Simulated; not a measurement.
**Optical spectrum of Nb2CS2 (model structure), level by level**

Settings are changed, step by step, from a base run on Nb2CS2 (model structure). The structure is a model built here, which may or may not match a known phase.

Main program and level: unnamed code; DFT, PBE, plane-wave PAW, default files, scalar-relativistic, independent-particle optical response without local fields.

## Step 1: The structure

The cell holds 5 atoms: 2 Nb, 2 S and 1 C. Cell: a = 3.231 Å, b = 3.231 Å, c = 34.751 Å, α = 90.0°, β = 90.0°, γ = 60.0°. All Ta replaced by Nb in a single layer of Ta2CS2. Vacuum lies along c. The height across the vacuum is the one that the program set for its solve, not the one typed.

## Step 2: Relaxation

Spectra hang on bond lengths, so the cell is first brought to its minimum.

This step: DFT, PBE, plane-wave PAW, default files, scalar-relativistic, relaxation.

File input.yaml:

```yaml
crystal:
  lattice:
    - [3.23111965, 0.0, 0.0]
    - [1.61555983, 2.79823171, 0.0]
    - [0.0, 0.0, 21.57181981]
  atoms:
    - { symbol: Nb, position: [0.66666667, 0.66666667, 0.55391891] }
    - { symbol: Nb, position: [0.33333333, 0.33333333, 0.44608109] }
    - { symbol: S, position: [0.66666667, 0.66666667, 0.37308227] }
    - { symbol: S, position: [0.33333333, 0.33333333, 0.62691773] }
    - { symbol: C, position: [0.0, 0.0, 0.5] }
  periodic: [true, true, false]
kpoints:
  mp_grid: { grid: [9, 9, 1] }
scf:
  occupations: { method: fermi_dirac, width: 0.05 }
hamiltonian:
  xc: pbe
  pseudopotentials: { kind: paw }
output:
  forces: true
  stress: true
relax:
  f_tol: 0.02
  max_steps: 50
  cell: {}
```

The run is started by

```bash
$ dft run input.yaml --threads 4 --pin off --max-ram 8192MiB --backend cpu --events-out ev --progress --plain --runs-dir out
```

Numbers of over 12 decimals in the logs are rounded to 6 here.

Log:

```text
[...]
cell:  # Å, volume = 324.1168 Å³
    - [3.281704, -2.9319444165520063e-9, 0]
    - [1.640852, 2.842039, 0]
    - [0, 0, 34.751386]
  atoms:
    - { symbol: Nb, position: [0.666667, 0.666667, 0.344622] }
    - { symbol: Nb, position: [0.333333, 0.333333, 0.276125] }
    - { symbol: S, position: [0.666667, 0.666667, 0.228911] }
    - { symbol: S, position: [0.333333, 0.333333, 0.391836] }
    - { symbol: C, position: [0, 0, 0.310374] }
[key lines of the parts left out:]
SCF converged after 6 iterations
Free energy (F): -11164.170206 eV
Fermi energy:    -5.696939 eV
P = ½ c Tr σ = 0.0133 N/m
```

Run time: 7.9 s. Hardware: 4 threads of Intel Xeon Platinum 8559C (Emerald Rapids), shared host; peak memory 0.74 GiB.

With the open boundary the program solves in a cell lengthened to 34.8 Å along the normal; volumes below are of that cell.

Step by step:

```
step  energy less that of the first step (eV)  largest force component (eV/Å)  volume (Å³)
   1                                   0.0000                          1.3586       314.20
   2                                  -0.1129                          0.6996       320.51
   3                                  -0.1951                          0.1142       327.49
   4                                  -0.2000                          0.0077       324.52
   5                                  -0.2001                          0.0069       324.12
  6*                                  -0.2015                          0.0070       324.12
```

Relaxation steps marked * repeat the geometry before them on a plane-wave basis chosen anew for their cell, so energy and pressure can jump there.

Forces are held to the 12 operations that the run works with; a distortion that breaks them can't arise in this run.

```
cell as run  before  after  change
      a (Å)   3.231  3.282  +1.6 %
      b (Å)   3.231  3.282  +1.6 %
```

The atoms that moved most (Å, along periodic axes as changes of fractional coordinates times the final cell, across vacuum about the mean position):

```
atom     dx     dy      dz  length
  S4  0.000  0.000   0.093   0.093
  S3  0.000  0.000  -0.093   0.093
 Nb1  0.000  0.000   0.027   0.027
 Nb2  0.000  0.000  -0.027   0.027
```

Final coordinates:

```xyz
5
Lattice="3.2817 0.0000 0.0000 1.6409 2.8420 0.0000 0.0000 0.0000 34.7514" Properties=species:S:1:pos:R:3
Nb    3.2817    1.8947   11.9761
Nb    1.6409    0.9473    9.5957
S     3.2817    1.8947    7.9550
S     1.6409    0.9473   13.6168
C     0.0000    0.0000   10.7859
```

The relaxation ends with a largest force component of 0.0070 eV/Å.

## Step 3: Spectrum

The spectrum is a sum over vertical transitions between filled and empty bands at the fixed density, so many empty bands are needed.

This step: DFT, PBE, plane-wave PAW, default files, scalar-relativistic, independent-particle optical response without local fields.

File input.yaml:

```yaml
crystal:
  lattice:
    - [3.2817038494, -2.9e-09, 0.0]
    - [1.6408519272, 2.8420388998, 0.0]
    - [0.0, 0.0, 20.66]
  atoms:
    - { symbol: Nb, position: [0.6666666667, 0.6666666667, 0.55760784] }
    - { symbol: Nb, position: [0.3333333333, 0.3333333333, 0.44239216] }
    - { symbol: S, position: [0.6666666667, 0.6666666667, 0.3629756697] }
    - { symbol: S, position: [0.3333333333, 0.3333333333, 0.6370243303] }
    - { symbol: C, position: [0.0, 0.0, 0.5] }
kpoints:
  mp_grid: { grid: [12, 12, 1] }
scf:
  occupations: { method: fermi_dirac, width: 0.05 }
hamiltonian:
  xc: pbe
  pseudopotentials: { kind: paw }
output:
  optics:
    e_range: [0, 10]
    de: 0.05
    sigma: 0.1
    drude_damping: 0.03
    nscf_kmesh: { grid: [18, 18, 1] }
    bands: { spectra_wanted_up_to: 10 }
```

Log:

```text
[...]
Crystal: 5 atoms, lattice volume = 192.690 Å³
Basis set: ecut = 420 eV, 3837 PW (Γ)
Bands: 26, of which v1, the nominal top of the filled ones, is band 21 counted from 1 (20 counted from 0)
[...]
k-points: 19 of 144
[...]
SCF 1 converged in 9 iterations: F = -11164.178728 eV  dr2 = 5.89e-13
[...]
SCF converged after 9 iterations
Free energy (F): -11164.178728 eV
[...]
Fermi energy:    1.836190 eV
[...]
(head of the table of spectra)
# intraband_term = drude
# n_periodic_directions = 2
# eps1_interband_at_0(xx yy zz xy xz yz) = 51.775647 51.775647 6.884660 0.000000 0.000000 0.000000
# eps1_interband_at_0_completed(xx yy zz) = 51.816705 51.816705 6.926240
# k_sum = mesh_cells
# eps2_relative_error = 0.0012
# drude_weight_relative_error = 0.0013
# eps1_interband_at_0_relative_error = 0.0060
# f_sum_interband_n_eff(xx yy zz) = 30.619065 30.619065 31.667571
# f_sum_interband_n_eff_momentum_only(xx yy zz) = 32.360436 32.360436 33.476317
# fermi_ev = 1.801534
# fermi_mp_grid = 18 18 1
# fermi_mp_shift = 0 0 0
# occupation_method = fermi_dirac
# smearing_width_ev = 5e-2
# drude_damping_ev = 3e-2
# drude_plasma_energy_squared_ev2(xx yy zz xy xz yz) = 8.223388 8.223388 0.000000 0.000000 0.000000 0.000000
# drude_plasma_energy_ev(xx yy zz) = 2.867645 2.867645 0.000000
# f_sum_intraband_n_eff(xx yy zz) = 1.149201 1.149201 0.000000
# f_sum_n_eff(xx yy zz) = 31.768265 31.768265 31.667571 of n_electrons = 42.000000
```

Elapsed: 19 s, on 4 threads; peak memory 1.6 GiB; 72 s of CPU time.

This step gave:

| Property | Result |
| --- | --- |
| strongest absorbance peak | 3.822 eV |
| peak absorbance | 23.94 % |
| bands summed | 53 |
| spectra valid up to | 13.77 eV |
| program's estimate of the k-sum error in Im epsilon | 0.12 % |
| electrons in the f-sum | 31.77 |

The absorbance of the free sheet, E ∥ x or y has structure finer than the step of the table below, so its rows give means over 0.25 eV, whole bins alone (the curve runs from 0.3 to 10 eV). Peaks (eV: height): 0.650: 12.5, 3.800: 23.8, 4.500: 23.2, 5.800: 19.6, 6.850: 20.6, 7.400: 18.8, 9.250: 17.7.

Table of absorbance of the free sheet, E ∥ x or y by photon energy; means over each step:

```
photon energy (eV)  absorbance of the free sheet, E ∥ x or y (%)
              0.50                                          9.83
              0.75                                          10.4
              1.00                                          5.50
              1.25                                          3.68
              1.50                                          3.05
              1.75                                          3.81
              2.00                                          5.36
              2.25                                          6.79
              2.50                                          8.86
              2.75                                          10.8
              3.00                                          9.65
              3.25                                          9.20
              3.50                                          13.4
              3.75                                          21.3
              4.00                                          21.8
              4.25                                          20.7
              4.50                                          22.8
              4.75                                          20.6
              5.00                                          18.7
              5.25                                          18.0
              5.50                                          16.4
              5.75                                          18.5
              6.00                                          14.2
              6.25                                          13.5
              6.50                                          15.7
              6.75                                          18.5
              7.00                                          18.3
              7.25                                          17.4
              7.50                                          17.6
              7.75                                          17.3
              8.00                                          12.3
              8.25                                          12.8
              8.50                                          14.1
              8.75                                          14.3
              9.00                                          16.1
              9.25                                          17.5
              9.50                                          16.2
              9.75                                          14.6
```

## Step 4: Line width, 0.03 eV

The broadening is typed; it stands in for lifetimes and for the finite mesh, and it sets peak heights.

Changes to input.yaml since step 3:

```diff
@@ -22,3 +22,3 @@
     de: 0.05
-    sigma: 0.1
+    sigma: 0.03
     drude_damping: 0.03
```

Log:

```text
[...]
Crystal: 5 atoms, lattice volume = 192.690 Å³
Basis set: ecut = 420 eV, 3837 PW (Γ)
Bands: 26, of which v1, the nominal top of the filled ones, is band 21 counted from 1 (20 counted from 0)
[...]
k-points: 19 of 144
[...]
SCF 1 converged in 9 iterations: F = -11164.178728 eV  dr2 = 5.89e-13
[...]
SCF converged after 9 iterations
Free energy (F): -11164.178728 eV
[...]
Fermi energy:    1.836190 eV
[...]
(head of the table of spectra)
# intraband_term = drude
# n_periodic_directions = 2
[...]
# eps1_interband_at_0_completed(xx yy zz) = 59.915786 59.915786 6.922984
# k_sum = mesh_cells
# eps2_relative_error = 0.0033
# drude_weight_relative_error = 0.0013
# eps1_interband_at_0_relative_error = 0.0125
# f_sum_interband_n_eff(xx yy zz) = 30.496891 30.496891 31.532474
# f_sum_interband_n_eff_momentum_only(xx yy zz) = 32.211855 32.211855 33.321567
# fermi_ev = 1.801534
# fermi_mp_grid = 18 18 1
# fermi_mp_shift = 0 0 0
# occupation_method = fermi_dirac
# smearing_width_ev = 5e-2
# drude_damping_ev = 3e-2
[...]
# drude_plasma_energy_ev(xx yy zz) = 2.867694 2.867694 0.000000
# f_sum_intraband_n_eff(xx yy zz) = 1.149240 1.149240 0.000000
# f_sum_n_eff(xx yy zz) = 31.646131 31.646131 31.532474 of n_electrons = 42.000000
```

The job ended after 21 s (4 threads; peak memory 1.5 GiB; 80 s of CPU time).

This step gave:

* strongest absorbance peak: 3.800 eV
* peak absorbance: 25.41 %
* bands summed: 52
* spectra valid up to: 13.82 eV
* program's estimate of the k-sum error in Im epsilon: 0.33 %
* electrons in the f-sum: 31.65

The absorbance of the free sheet has structure finer than the step of the table below, so its rows give means over 0.25 eV, whole bins alone (the curve runs from 0.3 to 10 eV). Peaks (eV: height): base run 0.650: 12.5, 3.800: 23.8, 4.500: 23.2, 5.800: 19.6, 6.850: 20.6, 7.400: 18.8, 9.250: 17.7; line width, 0.03 eV 3.800: 25.4, 4.550: 24.2, 5.800: 22.1, 6.850: 23.9, 7.450: 19.6, 7.750: 19.2, 9.200: 18.0.

The runs together. Absorbance of the free sheet against photon energy; means over each step:

```
photon energy (eV)  base run (%)  line width, 0.03 eV (%)
              0.50          9.83                     9.11
              0.75          10.4                     10.6
              1.00          5.50                     5.31
              1.25          3.68                     3.60
              1.50          3.05                     3.02
              1.75          3.81                     3.79
              2.00          5.36                     5.35
              2.25          6.79                     6.80
              2.50          8.86                     8.81
              2.75          10.8                     10.9
              3.00          9.65                     9.60
              3.25          9.20                     8.89
              3.50          13.4                     13.3
              3.75          21.3                     21.8
              4.00          21.8                     21.6
              4.25          20.7                     20.5
              4.50          22.8                     23.0
              4.75          20.6                     20.5
              5.00          18.7                     18.6
              5.25          18.0                     18.1
              5.50          16.4                     16.3
              5.75          18.5                     18.9
              6.00          14.2                     13.7
              6.25          13.5                     13.6
              6.50          15.7                     15.7
              6.75          18.5                     18.5
              7.00          18.3                     18.3
              7.25          17.4                     17.4
              7.50          17.6                     17.5
              7.75          17.3                     17.6
              8.00          12.3                     12.1
              8.25          12.8                     12.7
              8.50          14.1                     14.0
              8.75          14.3                     14.3
              9.00          16.1                     15.9
              9.25          17.5                     17.7
              9.50          16.2                     16.2
              9.75          14.6                     14.5
```

The strongest peak goes from 3.82 to 3.80 eV, at about the same cost.

## Step 5: Coarser mesh, 9×9×1

The spectrum is a sum over the zone, so the mesh is the first thing to converge.

Changes to input.yaml since step 4:

```diff
@@ -22,5 +22,5 @@
     de: 0.05
-    sigma: 0.03
+    sigma: 0.1
     drude_damping: 0.03
-    nscf_kmesh: { grid: [18, 18, 1] }
+    nscf_kmesh: { grid: [9, 9, 1] }
     bands: { spectra_wanted_up_to: 10 }
```

Log:

```text
[...]
Crystal: 5 atoms, lattice volume = 192.690 Å³
Basis set: ecut = 420 eV, 3837 PW (Γ)
Bands: 26, of which v1, the nominal top of the filled ones, is band 21 counted from 1 (20 counted from 0)
[...]
k-points: 19 of 144
[...]
SCF 1 converged in 9 iterations: F = -11164.178728 eV  dr2 = 5.89e-13
[...]
SCF converged after 9 iterations
Free energy (F): -11164.178728 eV
[...]
Fermi energy:    1.836190 eV
[...]
(head of the table of spectra)
# intraband_term = drude
# n_periodic_directions = 2
[...]
# eps1_interband_at_0_completed(xx yy zz) = 51.775667 51.775667 6.925565
# k_sum = mesh_cells
# eps2_relative_error = 0.0076
# drude_weight_relative_error = 0.0092
# eps1_interband_at_0_relative_error = 0.0112
# f_sum_interband_n_eff(xx yy zz) = 30.618665 30.618665 31.666855
# f_sum_interband_n_eff_momentum_only(xx yy zz) = 32.358617 32.358617 33.478795
# fermi_ev = 1.801601
# fermi_mp_grid = 9 9 1
# fermi_mp_shift = 0 0 0
# occupation_method = fermi_dirac
# smearing_width_ev = 5e-2
# drude_damping_ev = 3e-2
[...]
# drude_plasma_energy_ev(xx yy zz) = 2.868168 2.868168 0.000000
# f_sum_intraband_n_eff(xx yy zz) = 1.149620 1.149620 0.000000
# f_sum_n_eff(xx yy zz) = 31.768285 31.768285 31.666855 of n_electrons = 42.000000
```

The job ended after 12 s (4 threads; peak memory 1.2 GiB).

Read-outs, printed or worked out from the files:

| Item | Value |
| --- | --- |
| strongest absorbance peak | 3.822 eV |
| peak absorbance | 23.93 % |
| bands summed | 53 |
| spectra valid up to | 13.77 eV |
| program's estimate of the k-sum error in Im epsilon | 0.76 % |
| electrons in the f-sum | 31.77 |

The absorbance of the free sheet has structure finer than the step of the table below, so its rows give means over 0.25 eV, whole bins alone (the curve runs from 0.3 to 10 eV). Peaks (eV: height): base run 0.650: 12.5, 3.800: 23.8, 4.500: 23.2, 5.800: 19.6, 6.850: 20.6, 7.400: 18.8, 9.250: 17.7; coarser mesh, 9×9×1 0.650: 12.5, 3.800: 23.8, 4.500: 23.2, 5.800: 19.6, 6.850: 20.6, 7.400: 18.8, 9.250: 17.7.

The runs together. The absorbance of the free sheet by photon energy; means over each step:

```
photon energy (eV)  base run (%)  coarser mesh, 9×9×1 (%)
              0.50          9.83                     9.81
              0.75          10.4                     10.3
              1.00          5.50                     5.48
              1.25          3.68                     3.68
              1.50          3.05                     3.06
              1.75          3.81                     3.82
              2.00          5.36                     5.36
              2.25          6.79                     6.79
              2.50          8.86                     8.85
              2.75          10.8                     10.7
              3.00          9.65                     9.66
              3.25          9.20                     9.21
              3.50          13.4                     13.4
              3.75          21.3                     21.3
              4.00          21.8                     21.8
              4.25          20.7                     20.7
              4.50          22.8                     22.8
              4.75          20.6                     20.6
              5.00          18.7                     18.7
              5.25          18.0                     18.0
              5.50          16.4                     16.4
              5.75          18.5                     18.5
              6.00          14.2                     14.2
              6.25          13.5                     13.5
              6.50          15.7                     15.7
              6.75          18.5                     18.5
              7.00          18.3                     18.3
              7.25          17.4                     17.4
              7.50          17.6                     17.6
              7.75          17.3                     17.3
              8.00          12.3                     12.3
              8.25          12.8                     12.8
              8.50          14.1                     14.1
              8.75          14.3                     14.3
              9.00          16.1                     16.0
              9.25          17.5                     17.5
              9.50          16.2                     16.2
              9.75          14.6                     14.6
```

The strongest peak stays at 3.82 eV, in 64 % of the base run's time.

## Step 6: One more variant

In this try the input is made faulty on purpose, to show what that does.

Changes to input.yaml since step 5:

```diff
@@ -15,2 +15,3 @@
   occupations: { method: fermi_dirac, width: 0.05 }
+  max_iter: 60
 hamiltonian:
@@ -24,3 +25,4 @@
     drude_damping: 0.03
-    nscf_kmesh: { grid: [9, 9, 1] }
+    nscf_kmesh: { grid: [18, 18, 1] }
     bands: { spectra_wanted_up_to: 10 }
+    nbands: 0.1
```

Log:

```text
Error: YAML parse error: error: line 28 column 5: unknown field `nbands`, expected one of e_range, de, sigma, scheme, scissors, drude_damping, nscf_kmesh, kdotp_interpolation, bands, direct_gap_floor, off_mesh_gap_check, smearing_carriers
  --> <input>:28:5
   |
26 |     nscf_kmesh: { grid: [18, 18, 1] }
27 |     bands: { spectra_wanted_up_to: 10 }
28 |     nbands: 0.1
   |     ^ unknown field `nbands`, expected one of e_range, de, sigma, scheme, scissors, drude_damping, nscf_kmesh, kdotp_interpolation, bands, direct_gap_floor, off_mesh_gap_check, smearing_carriers
```

The job ended after 0.03 s (4 threads; peak memory 0.03 GiB).

The run ended with an error.

The program's message: “Error: YAML parse error: error: line 28 column 5: unknown field `nbands`, expected one of e_range, de, sigma, scheme, scissors, drude_damping, nscf_kmesh, kdotp_interpolation, bands, direct_gap_floor, …”

The change that led to it: output.optics.nbands = 0.1.

The cure is to go back to the base run's input.

[end of part 1 of 2]

[Logs are printed without paths, hosts, clocks, repeated set-up lines and the standing remarks that a program may print on its own settings, such as how far it seeks lower states.]

[Hosts, paths, dates, database ids (printed as entryN), source tags and the programs' standing remarks are cut or masked in the printed files.]
